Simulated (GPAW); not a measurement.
# In2Cu: optical spectrum from first principles

Aim: the dielectric function of In2Cu, and the optical constants that follow from it.

Method: DFT, revPBE, plane-wave PAW (GPAW data sets), scalar-relativistic, RPA, optical limit, in GPAW 26.7.0.

**1. Set-up**

The structure is tetragonal, space group I4/mcm (No. 140). The conventional cell has a = 7.187 Å, b = 7.187 Å, c = 5.101 Å, α = 90.00°, β = 90.00°, γ = 90.00°. In has 2 Cu at 2.73 Å nearest. Nearest to Cu lie 2 Cu at 2.55 Å and 4 In at 2.73 Å. Farther neighbours are not listed.

**2. Ground state**

First the ground state: is it a metal or has it a gap?

This step: DFT, revPBE, plane-wave PAW (GPAW data sets), scalar-relativistic, ground state (GPAW 26.7.0).

gs.py reads:

```python
from ase import Atoms
from ase.dft.bandgap import bandgap
from gpaw import GPAW, PW, FermiDirac

atoms = Atoms(['In', 'In', 'In', 'In', 'Cu', 'Cu'],
              cell=[[-3.59326900, 3.59326900, 2.55047000],
                    [3.59326900, -3.59326900, 2.55047000],
                    [3.59326900, 3.59326900, -2.55047000]],
              scaled_positions=[[0.65287050, 0.84712950, 0.50000000],
                                [0.34712950, 0.15287050, 0.50000000],
                                [0.84712950, 0.34712950, 0.19425900],
                                [0.15287050, 0.65287050, 0.80574100],
                                [0.50000000, 0.50000000, 0.00000000],
                                [0.00000000, 0.00000000, 0.00000000]],
              pbc=[True, True, True])
atoms.calc = GPAW(mode=PW(450), xc='revPBE', kpts={'size': (6, 6, 6), 'gamma': True},
                  occupations=FermiDirac(0.05), maxiter=150, txt='gs.txt')
print('energy (eV)', atoms.get_potential_energy())
print('Fermi level (eV)', atoms.calc.get_fermi_level())
print('valence electrons', atoms.calc.get_number_of_electrons())
print('gap (eV)', bandgap(atoms.calc, output=None)[0])
print('direct gap (eV)', bandgap(atoms.calc, direct=True, output=None)[0])
atoms.calc.write('gs.gpw')
```

Run with:

```
$ OMP_NUM_THREADS=1 python gs.py
```

Numbers of over 12 decimals in the logs are rounded to 6 here.

What it wrote:

```text
__  _  _
 | _ |_)|_||  |
 |__||  | ||/\| - 26.7.0

Versions:
  Python: 3.12.14
  ASE:    3.29.0
  Numpy:  2.5.5
  Scipy:  1.18.1
  Libxc:  7.0.0

Input parameters:
  mode=PW(ecut=450.000000),
  kpts=MonkhorstPack(size=(6, 6, 6), gamma=True),
  maxiter=150,
  occupations=Occupations(name='fermi-dirac', width=0.05, fixmagmom=False),
  xc=XC(name='revPBE')

Diagonalizing LCAO Hamiltonian
Converting LCAO to pw mode

         In
          Cu     In

              In
          Cu          In

Atoms  # Å, Bohr magnetons
|   | symbol |         x |        y |         z |    initial magnetic moments |
| 0 |     In |  2.494659 | 1.098610 |  2.550470 | ( 0.0000,  0.0000,  0.0000) |
| 1 |     In |  1.098610 | 2.494659 |  0.000000 | ( 0.0000,  0.0000,  0.0000) |
| 2 |     In | -1.098610 | 2.494659 |  2.550470 | ( 0.0000,  0.0000,  0.0000) |
| 3 |     In |  4.691879 | 1.098610 | -0.000000 | ( 0.0000,  0.0000,  0.0000) |
| 4 |     Cu |  0.000000 | 0.000000 |  2.550470 | ( 0.0000,  0.0000,  0.0000) |
| 5 |     Cu |  0.000000 | 0.000000 |  0.000000 | ( 0.0000,  0.0000,  0.0000) |

Unit cell  # Å
| periodic |         x |         y |         z |  lengths |     angles |
|      yes | -3.593269 |  3.593269 |  2.550470 | 5.685777 | 101.608029 |
|      yes |  3.593269 | -3.593269 |  2.550470 | 5.685777 | 101.608029 |
|      yes |  3.593269 |  3.593269 | -2.550470 | 5.685777 | 126.696031 |

Number of symmetries: 8
Symmetry operations  # r_c * U_cc + t_c -> r_c
|   | kind |            matrix            |
| 0 |  C4  |  1, 1, 1,  0, 0,-1, -1, 0, 0 |
| 1 |  E   |  1, 0, 0,  0, 1, 0,  0, 0, 1 |
| 2 |  C2  |  0, 1, 0,  1, 0, 0, -1,-1,-1 |
| 3 |  S4  |  0, 0, 1, -1,-1,-1,  0, 1, 0 |
| 4 |  C4  |  0, 0,-1,  1, 1, 1,  0,-1, 0 |
| 5 |  σ   |  0,-1, 0, -1, 0, 0,  1, 1, 1 |
| 6 |  i   | -1, 0, 0,  0,-1, 0,  0, 0,-1 |
| 7 |  S4  | -1,-1,-1,  0, 0, 1,  1, 0, 0 |

BZ-sampling:
  Number of BZ points: 216
  Number of IBZ points: 36

  Monkhorst-Pack size: [6, 6, 6]
  Monkhorst-Pack shift: [0.083333, 0.083333, 0.083333]

K-points  # in reciprocal-cell coordinates
|     |                                coordinates |     weight |
|   0 | (  0.00000000,   0.00000000,   0.00000000) | 0.00462963 |
|   1 | (  0.16666667,  -0.16666667,   0.00000000) | 0.01851852 |
|   2 | (  0.16666667,  -0.16666667,   0.16666667) | 0.01851852 |
|   3 | (  0.16666667,   0.00000000,   0.00000000) | 0.03703704 |
|   4 | (  0.16666667,   0.16666667,  -0.16666667) | 0.00925926 |
|   5 | (  0.33333333,  -0.33333333,  -0.16666667) | 0.01851852 |
|   6 | (  0.33333333,  -0.33333333,   0.00000000) | 0.01851852 |
|   7 | (  0.33333333,  -0.33333333,   0.16666667) | 0.01851852 |
|   8 | (  0.33333333,  -0.33333333,   0.33333333) | 0.01851852 |
|   9 | (  0.33333333,  -0.16666667,  -0.16666667) | 0.03703704 |
| ... |                                            |            |
|  35 | (  0.50000000,   0.50000000,   0.50000000) | 0.00462963 |

Plane wave coefficients: 2876
Cutoff: 450.000000 eV

Spin-components: 1 (collinear spins)
Bands:           49
Projectors:      36
Spin-degeneracy: 2
Datatype:        complex128

Parallelization:
  kpt:    1
  domain: 1
  band:   1

Density:
  Valence electrons: 74.0
  Components: 1
  Grid points: [28 28 28]
  Charge: 0.0  # |e|

Potential:
  Grid points: [28 28 28]

species:
  In:
    name:    Indium
    id:
    Z:       49.0
    valence: 13
    core:    36
    charge:  0.0  # [|e|]
    compensation charges:
      type: gauss
      rc: 0.36  # [Å]
      lmax: 2
    cutoffs:
      filter: 2.09  # [Å]
      core: 2.48  # [Å]
    projectors
    | kind |    occ | energy [eV] | rcut [Å] |
    |   5s |  2.000 |      -8.129 |    1.185 |
    |   5p |  1.000 |      -2.456 |    1.244 |
    |   4d | 10.000 |     -18.611 |    1.148 |
    |    s |        |      19.083 |    1.185 |
    |    p |        |      24.755 |    1.244 |
    |    d |        |       8.601 |    1.148 |

    Using partial waves for In as LCAO basis

  Cu:
    name:    Copper
    id:
    Z:       29.0
    valence: 11
    core:    18
    charge:  0.0  # [|e|]
    compensation charges:
      type: gauss
      rc: 0.33  # [Å]
      lmax: 2
    cutoffs:
      filter: 2.06  # [Å]
      core: 2.43  # [Å]
    projectors
    | kind |    occ | energy [eV] | rcut [Å] |
    |   4s |  1.000 |      -4.507 |    1.164 |
    |   4p |  0.000 |      -0.684 |    1.164 |
    |   3d | 10.000 |      -4.958 |    1.058 |
    |    s |        |      22.704 |    1.164 |
    |    p |        |      26.527 |    1.164 |
    |    d |        |      22.253 |    1.058 |

    Using partial waves for Cu as LCAO basis

Reference energy: -729977.942736  # eV

eigensolver:
  PPCG
  Converge bands: occupied
  niter=2

density mixing:
  MSR1-Mixer
  Pratt-step length: 0.05
  Maximum mixing coefficient: 0.75
  Old densities: 10
  SVD Regularization: 0.005
  Good broyden scale: 1.0
  Trust region scale: 1.0
  Backstep threshold: 4.0
  History deletion threshold: 6.0
  Fourier metric: weight=20.0, sigma=0.015

occupation numbers:
  Fermi-Dirac:
    width: 0.0500  # eV

poisson solver:
  ecut: 3600.000000  # eV

xc functional:
  name: revPBE with 2 nearest neighbor stencil

convergence criteria:
- Maximum [total energy] change in last 3 cyles: 0.0005 eV / valence electron
- Maximum integral of absolute [dens]ity change: 0.0001 electrons / valence electron
- Maximum integral of absolute [eigenst]ate change: 4e-08 eV^2 / valence electron
maximum number of iterations: 150

SCF iterations
|iter     |      energy | eigst |  dens |
|iter:   1||  -17.614006 | -0.25 |       |
|iter:   2||  -16.367697 | -1.64 | -1.19 |
|iter:   3||  -15.660222 | -1.84 | -1.33 |
|iter:   4||  -15.514107 | -2.33 | -1.59 |
|iter:   5||  -15.495372 | -3.28 | -1.94 |
|iter:   6||  -15.489489c| -3.56 | -2.21 |
|iter:   7||  -15.489221c| -4.36 | -2.98 |
|iter:   8||  -15.489138c| -4.99 | -3.47 |
|iter:   9||  -15.489131c| -5.64 | -3.67 |
|iter:  10||  -15.489138c| -6.31 | -4.07c|
|iter:  11||  -15.489137c| -7.23 | -4.39c|
|iter:  12||  -15.489136c| -7.87c| -4.81c|

Converged in 12 steps
SCF loop duration: 123.033 s (10.253 s/step)
Energy contributions relative to reference atoms: (reference = -729977.942736)

Energy contributions:
  Kinetic:          24.632732
  Coulomb:         -25.933904
  Zero:              1.246880
  External:          0.000000
  Xc:              -15.423530
  Entropy:          -0.022627
  Spinorbit:         0.000000
  ----------------------------
  Free energy:     -15.500449
  Extrapolated:    -15.489136

dipole moment: (-15.557972, -15.557972, -0.000002)  # |e|*Ang

Fermi level: 7.053
Eigenvalues  # (at kpt = [0.000, 0.000, 0.000])
| band index |      eig [eV] | occ [0-2] |
|          0 |        -7.650 |     2.000 |
|        ... |               |           |
|         29 |         4.214 |     2.000 |
|         30 |         4.255 |     2.000 |
|         31 |         4.707 |     2.000 |
|         32 |         4.707 |     2.000 |
|         33 |         4.780 |     2.000 |
|         34 |         5.337 |     2.000 |
|         35 |         6.649 |     1.999 |
|         36 |         6.649 |     1.999 |
|         37 |         7.128 |     0.367 |
|         38 |         7.473 |     0.000 |
|         39 |         7.902 |     0.000 |
|         40 |         7.902 |     0.000 |
|         41 |         8.264 |     0.000 |
|         42 |         8.287 |     0.000 |
|         43 |        10.242 |     0.000 |
|         44 |        10.820 |     0.000 |
|        ... |               |           |
|         48 |        17.878 |     0.000 |

No gap
No difference between direct/indirect transitions

--- standard output ---
energy (eV) -15.489136
Fermi level (eV) 7.052963
valence electrons 74.0
gap (eV) 0.0
direct gap (eV) 0.0
```

The job ended after 2.1 min (1 thread of Arm Neoverse V2, shared host; peak memory 0.27 GiB).

Read-outs, printed or worked out from the files:

| Quantity | Value |
| --- | --- |
| energy | -15.49 eV |
| Fermi energy | 7.053 eV |
| electrons | 74 |

There are states at the Fermi level within the smearing, so the occupations stay smeared and the carriers get a Drude term.

**3. Bands for the response**

At the fixed density, many empty bands are solved on the mesh of the response, since the spectrum sums over them.

This step: DFT, revPBE, plane-wave PAW (GPAW data sets), scalar-relativistic, bands at fixed density (GPAW 26.7.0).

nscf.py reads:

```python
from ase.dft.bandgap import bandgap
from gpaw import GPAW, FermiDirac

calc = GPAW('gs.gpw').fixed_density(kpts={'size': (8, 8, 8), 'gamma': True}, nbands=86, convergence={'bands': 80},
                                    occupations=FermiDirac(0.05), txt='nscf.txt')
print('gap (eV)', bandgap(calc, output=None)[0])
print('direct gap (eV)', bandgap(calc, direct=True, output=None)[0])
print('top band over the Fermi level (eV)', min(calc.get_eigenvalues(kpt=k)[79] for k in range(len(calc.get_ibz_k_points()))) - calc.get_fermi_level())
calc.write('full.gpw', mode='all')
```

Run with:

```
$ OMP_NUM_THREADS=1 python nscf.py
```

What it wrote:

```text
Diagonalizing LCAO Hamiltonian
Converting LCAO to pw mode
convergence criteria:
- Maximum integral of absolute [eigenst]ate change: 4e-08 eV^2 / valence electron
maximum number of iterations: 150

SCF iterations
|iter     |      energy | eigst |  dens |
|iter:   1||             | +3.02 |       |
|iter:   2||             | +1.74 |       |
|iter:   3||             | +0.93 |       |
|iter:   4||             | +0.04 |       |
|iter:   5||             | -0.68 |       |
|iter:   6||             | -1.37 |       |
|iter:   7||             | -1.87 |       |
|iter:   8||             | -2.37 |       |
|iter:   9||             | -2.79 |       |
|iter:  10||             | -3.21 |       |
|iter:  11||             | -3.57 |       |
|iter:  12||             | -3.90 |       |
|iter:  13||             | -4.26 |       |
|iter:  14||             | -4.64 |       |
|iter:  15||             | -5.07 |       |
|iter:  16||             | -5.39 |       |
|iter:  17||             | -5.77 |       |
|iter:  18||             | -6.11 |       |
|iter:  19||             | -6.48 |       |
|iter:  20||             | -6.74 |       |
|iter:  21||             | -7.06 |       |
|iter:  22||             | -7.35 |       |
|iter:  23||             | -7.65c|       |
SCF steps: 23
  __  _  _
 | _ |_)|_||  |
 |__||  | ||/\| - 26.7.0

Versions:
  Python: 3.12.14
  ASE:    3.29.0
  Numpy:  2.5.5
  Scipy:  1.18.1
  Libxc:  7.0.0

Input parameters:
  mode=PW(ecut=450.000000),
  convergence={'bands': 80},
  gpts=array([28, 28, 28]),
  kpts=MonkhorstPack(size=(8, 8, 8), gamma=True),
  maxiter=150,
  nbands=86,
  occupations=Occupations(name='fermi-dirac', width=0.05, fixmagmom=False),
  parallel={},
  xc=XC(name='revPBE')

--- standard output ---
gap (eV) 0.0
direct gap (eV) 0.0
top band over the Fermi level (eV) 20.732611
```

Wall time 12 min (1 thread); peak memory 0.56 GiB.

**4. Dielectric function, RPA**

Transitions between filled and empty bands, summed over the zone, give the optical response, so mesh, band count and broadening shape it.

The induced potential is part of this response.

This step: DFT, revPBE, plane-wave PAW (GPAW data sets), scalar-relativistic, RPA, optical limit (GPAW 26.7.0).

df.py reads:

```python
from gpaw.response.df import DielectricFunction

df = DielectricFunction('full.gpw', frequencies={'type': 'nonlinear', 'domega0': 0.03, 'omega2': 8},
                        ecut=50,
                        eta=0.1,
                        nbands=80,
                        rate=0.05,
                        txt='df.txt')
for direction in ['x', 'z']:
    df.get_dielectric_function(xc='RPA', direction=direction, filename=f'df_{direction}.csv')
```

Run with:

```
$ OMP_NUM_THREADS=1 python df.py
```

What it wrote:

```text
Using integrator: PointIntegrator
NonLinearFrequencyDescriptor(from 0.000 to 38.575 eV, 430 points)
Nonperiodic BCs:  [False False False]
Using integrator: PointIntegrator
NonLinearFrequencyDescriptor(from 0.000 to 38.575 eV, 430 points)
Nonperiodic BCs:  [False False False]
Using integrator: PointIntegrator

Calculating chi0 body with:
    Ground state adapter containing:
    Number of spins: 1
    Number of kpoints: 512
    Number of irreducible kpoints: 78
    Number of completely occupied states: 34
    Number of partially occupied states: 40

    Linear response parametrization:
    q_c: [0.0, 0.0, 0.0]
    Number of frequency points: 430
    Planewave cutoff: 50.0
    Number of bands: 80
    Number of planewaves: 99
    Broadening (eta): 0.1

Integrating chi0 body.

Symmetries of q_c:
    Direct symmetries (Uq -> q): 8
    Indirect symmetries (TUq -> q): 0
In total 8 allowed symmetries.

78 groups of equivalent kpoints. 84.765625% reduction.

Integral kind: spectral function

Calculating chi0 optical extensions with:
    Ground state adapter containing:
    Number of spins: 1
    Number of kpoints: 512
    Number of irreducible kpoints: 78
    Number of completely occupied states: 34
    Number of partially occupied states: 40

    Linear response parametrization:
    Number of frequency points: 430
    Planewave cutoff: 50.0
    Number of bands: 80
    Number of planewaves: 99
    Broadening (eta): 0.1
Integrating chi0 head and wings.

Symmetries of q_c:
    Direct symmetries (Uq -> q): 8
    Indirect symmetries (TUq -> q): 0
In total 8 allowed symmetries.

78 groups of equivalent kpoints. 84.765625% reduction.

Integral kind: spectral function wings

Calculating drude chi0 with:
    Number of frequency points:430
    Plasma frequency decay rate: 0.05 eV

    Ground state adapter containing:
    Number of spins: 1
    Number of kpoints: 512
    Number of irreducible kpoints: 78
    Number of completely occupied states: 34
    Number of partially occupied states: 40

Symmetries of q_c:
    Direct symmetries (Uq -> q): 8
    Indirect symmetries (TUq -> q): 0
In total 8 allowed symmetries.

78 groups of equivalent kpoints. 84.765625% reduction.

Integral kind: intraband
Plasma frequency:
[[6.45-0.j 0.  -0.j 0.  +0.j]
 [0.  +0.j 6.45-0.j 0.  -0.j]
 [0.  +0.j 0.  -0.j 7.06+0.j]]
```

Run time: 2.2 min. Hardware: 1 thread; peak memory 0.49 GiB.

Numbers from this step:

| Quantity | Value |
| --- | --- |
| centre of weight of the strongest loss peak in the window | 11.54 eV |

The Im ε has structure finer than the step of the table below, so its rows give means over 0.5 eV, whole bins alone (the curve runs from 0.305 to 15.0 eV). Peaks (eV: height): E ∥ x 0.78: 125.

Sum at mesh points, not converged in k. Table of Im ε by photon energy; means over each step:

```csv
photon energy (eV),E ∥ x,E ∥ z
1.0,82.0,83.5
1.5,35.7,33.9
2.0,17.4,13.1
2.5,9.65,7.97
3.0,6.31,5.36
3.5,4.97,4.41
4.0,3.73,2.89
4.5,2.73,2.26
5.0,2.03,1.77
5.5,1.67,1.62
6.0,1.30,1.15
6.5,0.997,1.00
7.0,0.841,0.877
7.5,0.753,0.753
8.0,0.595,0.546
8.5,0.447,0.438
9.0,0.383,0.378
9.5,0.313,0.306
10.0,0.284,0.316
10.5,0.250,0.280
11.0,0.247,0.246
11.5,0.215,0.255
12.0,0.222,0.246
12.5,0.219,0.235
13.0,0.215,0.253
13.5,0.222,0.237
14.0,0.239,0.235
14.5,0.293,0.302
```

Values under 1 per cm are given as 1; sum at mesh points, not converged in k. Absorption coefficient against photon energy:

```csv
photon energy (eV),E ∥ x (1/cm),E ∥ z (1/cm)
0.492,6.4e5,6.9e5
1.010,9.2e5,9.9e5
1.486,1.0e6,1.2e6
1.985,1.1e6,1.2e6
2.508,1.1e6,1.2e6
3.018,1.1e6,1.2e6
3.510,1.1e6,1.2e6
3.980,1.2e6,1.2e6
4.516,1.2e6,1.2e6
4.981,1.1e6,1.2e6
5.515,1.1e6,1.1e6
6.021,1.1e6,1.1e6
6.494,1.1e6,1.1e6
6.985,1.0e6,1.1e6
7.496,1.0e6,1.1e6
8.026,1.0e6,1.0e6
8.516,9.4e5,9.7e5
9.023,8.7e5,8.8e5
9.483,8.0e5,8.2e5
10.026,7.0e5,7.3e5
10.519,6.1e5,6.9e5
11.029,5.0e5,5.4e5
11.479,3.9e5,4.3e5
12.023,3.1e5,3.7e5
12.504,2.7e5,3.0e5
13.000,2.4e5,3.0e5
13.512,2.2e5,2.6e5
14.040,2.3e5,2.3e5
14.493,2.6e5,2.7e5
```

Sum at mesh points, not converged in k. Table of reflectivity at normal incidence by photon energy; read off at these points:

```csv
photon energy (eV),E ∥ x (%),E ∥ z (%)
0.5,89.2,88.3
1.0,84.2,87.1
1.5,82.3,87.7
2.0,85.2,88.6
2.5,80.5,87.0
3.0,80.4,84.5
3.5,76.0,80.3
4.0,77.3,82.0
4.5,75.7,80.4
5.0,74.9,77.9
5.5,72.9,72.4
6.0,72.7,76.5
6.5,72.8,73.0
7.0,70.2,71.8
7.5,67.6,69.8
8.0,68.9,71.6
8.5,70.0,70.6
9.0,65.1,66.4
9.5,64.2,67.2
10.0,57.8,56.8
10.5,52.5,53.7
11.0,38.8,42.0
11.5,30.4,29.0
12.0,16.8,22.4
12.5,11.8,13.5
13.0,7.91,9.78
13.5,4.83,6.86
14.0,3.40,4.12
14.5,1.95,2.49
```

The Im ε, E ∥ x has structure finer than the step of the table below, so its rows give means over 0.5 eV, whole bins alone (the curve runs from 0.305 to 15.0 eV). Peaks (eV: height): without local fields 0.78: 127; with local fields 0.78: 125.

Sum at mesh points, not converged in k. Im ε, E ∥ x against photon energy; means over each step:

```csv
photon energy (eV),without local fields,with local fields
1.0,83.3,82.0
1.5,36.3,35.7
2.0,17.6,17.4
2.5,9.77,9.65
3.0,6.33,6.31
3.5,5.00,4.97
4.0,3.70,3.73
4.5,2.76,2.73
5.0,2.05,2.03
5.5,1.69,1.67
6.0,1.32,1.30
6.5,1.02,0.997
7.0,0.859,0.841
7.5,0.779,0.753
8.0,0.614,0.595
8.5,0.461,0.447
9.0,0.397,0.383
9.5,0.330,0.313
10.0,0.298,0.284
10.5,0.262,0.250
11.0,0.256,0.247
11.5,0.222,0.215
12.0,0.235,0.222
12.5,0.234,0.219
13.0,0.232,0.215
13.5,0.244,0.222
14.0,0.268,0.239
14.5,0.344,0.293
```

Sum at mesh points, not converged in k. Loss function −Im 1/ε at q → 0 against energy loss; read off at these points:

```csv
energy loss (eV),E ∥ x,E ∥ z
0.5,0.00381,0.00340
1.0,0.00779,0.00616
1.5,0.0126,0.00797
2.0,0.0138,0.0104
2.5,0.0247,0.0152
3.0,0.0300,0.0226
3.5,0.0446,0.0338
4.0,0.0477,0.0376
4.5,0.0597,0.0472
5.0,0.0725,0.0626
5.5,0.0913,0.0925
6.0,0.107,0.0901
6.5,0.124,0.122
7.0,0.165,0.148
7.5,0.211,0.181
8.0,0.235,0.206
8.5,0.280,0.262
9.0,0.434,0.408
9.5,0.601,0.515
10.0,1.02,0.958
10.5,1.74,1.31
11.0,3.18,2.78
11.5,4.63,3.96
12.0,3.19,3.84
12.5,2.24,2.57
13.0,1.50,1.89
13.5,0.969,1.35
14.0,0.782,0.884
14.5,0.592,0.688
```

From ε follow the optical constants at some laser and lamp lines:

```csv
wavelength (nm),n x,k x,R (%) x,1/α x,n z,k z,R (%) z,1/α z
1550,6.23,9.837,83.3,13 nm,5.38,11.820,88.1,10 nm
633,1.47,5.799,85.2,8.7 nm,1.10,5.902,88.8,8.5 nm
532,1.12,4.720,83.3,9.0 nm,1.00,4.932,85.8,8.6 nm
450,0.94,4.093,81.6,8.8 nm,0.80,4.149,84.3,8.6 nm
405,0.81,3.591,79.9,9.0 nm,0.65,3.740,84.4,8.6 nm
365,0.77,3.230,77.3,9.0 nm,0.74,3.367,79.5,8.6 nm
248,0.45,2.258,74.9,8.7 nm,0.39,2.280,77.9,8.7 nm
```

A polished face would reflect 85 % of daylight and look near white (CIE x = 0.316, y = 0.332 under D65).

**5. Outcome**

```
centre of weight of the strongest loss peak in the window, first axis : 11.5 eV
```

In words: At this level (revPBE, RPA) In2Cu is a metal. The mesh is too coarse to trust the carriers' weight, the reflectivity or the colour to better than tens of per cent. A polished face would reflect 85 % of daylight and look near white (CIE x = 0.316, y = 0.332 under D65). The carriers' damping of 0.05 eV is typed, not computed; it shapes the response at the lowest energies. Spin-orbit coupling is left out although heavy atoms are present. In this version of GPAW the matrix elements of the optical limit are incomplete, which can lower ε − 1 by up to a tenth where first-row anions or d states rule, and shift it by more in d metals. GPAW's carrier term has the form −ωp²/(ω + i·rate)², which damps like twice the rate and fails at low energy, so the curves leave the lowest energies out. The sum runs over mesh points 0.19 Å⁻¹ apart with no interpolation, so peaks are partly noise of the mesh, and the Drude plasma energy, a sum over the Fermi surface, isn't converged. Besides steps told in other documents, this task had 1 step that the program refused or didn't finish; those not told in a step above aren't shown.

[Machine, clock and banner lines and Python warnings are left out of the logs.]

[Logs are printed without paths, hosts, clocks, repeated set-up lines and the standing remarks that a program may print on its own settings, such as how far it seeks lower states.]

[Hosts, paths, dates, database ids (printed as entryN), source tags and the programs' standing remarks are cut or masked in the printed files.]
